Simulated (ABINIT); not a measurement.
WS2 (Tungstenite), treated twice.

```xyz
3
Lattice="1.5790 0.9116 6.1633 -1.5790 0.9116 6.1633 0.0000 -1.8233 6.1633" Properties=species:S:1:pos:R:3 pbc="T T T"
W     0.0000    0.0000    0.0000
S     0.0000    0.0000    4.6170
S     0.0000    0.0000    7.7473
```

The cell and positions come from the Crystallography Open Database and are kept as given unless a step says otherwise. Spin-orbit coupling is left out unless a run names it.

The first (ABINIT, G0W0 on LDA, norm-conserving files, 4×4×4 mesh, 74 bands, screening to 122.5 eV, Godby-Needs plasmon pole) moved the gap on the mesh from 1.30 eV to 1.84 eV.

Q: What gap does the second give (ABINIT, QSGW on LDA, norm-conserving files, 4×4×4 mesh, 74 bands, screening to 122.5 eV, Godby-Needs plasmon pole, carried to self-consistency)?

2.06 eV, that is +0.22 eV from the first. Updating levels and orbitals weakens the screening, and without vertex terms the gap overshoots.

A denser mesh or path gives a starting gap of 0.94 eV: the GW mesh misses a band edge, so its gaps are not the fundamental one.

In the updated screening the q = 0 part is built from Kohn-Sham bands under a rigid shift, the other q from the quasiparticle levels.

Wall times in the study that this comes from, which may hold more runs than are used here (ABINIT, LDA, WS2, 3 atoms, cutoff 29 Ha), all on 4 MPI ranks of Arm Neoverse V1, shared host:

| run | k-mesh | bands | screening cutoff | frequencies | runs | wall time |
| --- | --- | --- | --- | --- | --- | --- |
| SCF | 8×8×8 | – | – | – | 1 | 86 s |
| states at fixed density | 4×4×4 | 82 | – | – | 1 | 89 s |
| screening | 4×4×4 | 74 | 4.5 Ha | plasmon pole | 1 | 2.6 min |
| G0W0 self-energy | 4×4×4 | 74 | 4.5 Ha | plasmon pole | 1 | 30 s |
| QSGW self-energy, one cycle | 4×4×4 | 74 | 4.5 Ha | plasmon pole | 5 | 10 to 11 min each |
| screening, one cycle | 4×4×4 | 74 | 4.5 Ha | plasmon pole | 8 | 11 s to 2.4 min each |

Each time is that of one step. Some steps read the files of earlier runs, which need not all be listed here.

[Paths, hosts, dates, memory and timing lines, banners, echoed tables and standing remarks are left out of the program output.]

[Logs are printed without paths, hosts, clocks, repeated set-up lines and the standing remarks that a program may print on its own settings, such as how far it seeks lower states.]

[Runs of the session that timed out or met a known fault of the program may be left out.]

[Hosts, paths, dates, database ids (printed as entryN), source tags and the programs' standing remarks are cut or masked in the printed files.]

[G0W0 gaps are taken among the corrected bands and points alone; a level outside them can change the order at an edge.]

[Where the unnamed code stands beside ABINIT at settings called matched, ABINIT's density can come from a denser mesh and the files from another edition; pairs whose starting gaps differed by over 0.03 eV were left out, so agreement reads better than it is.]
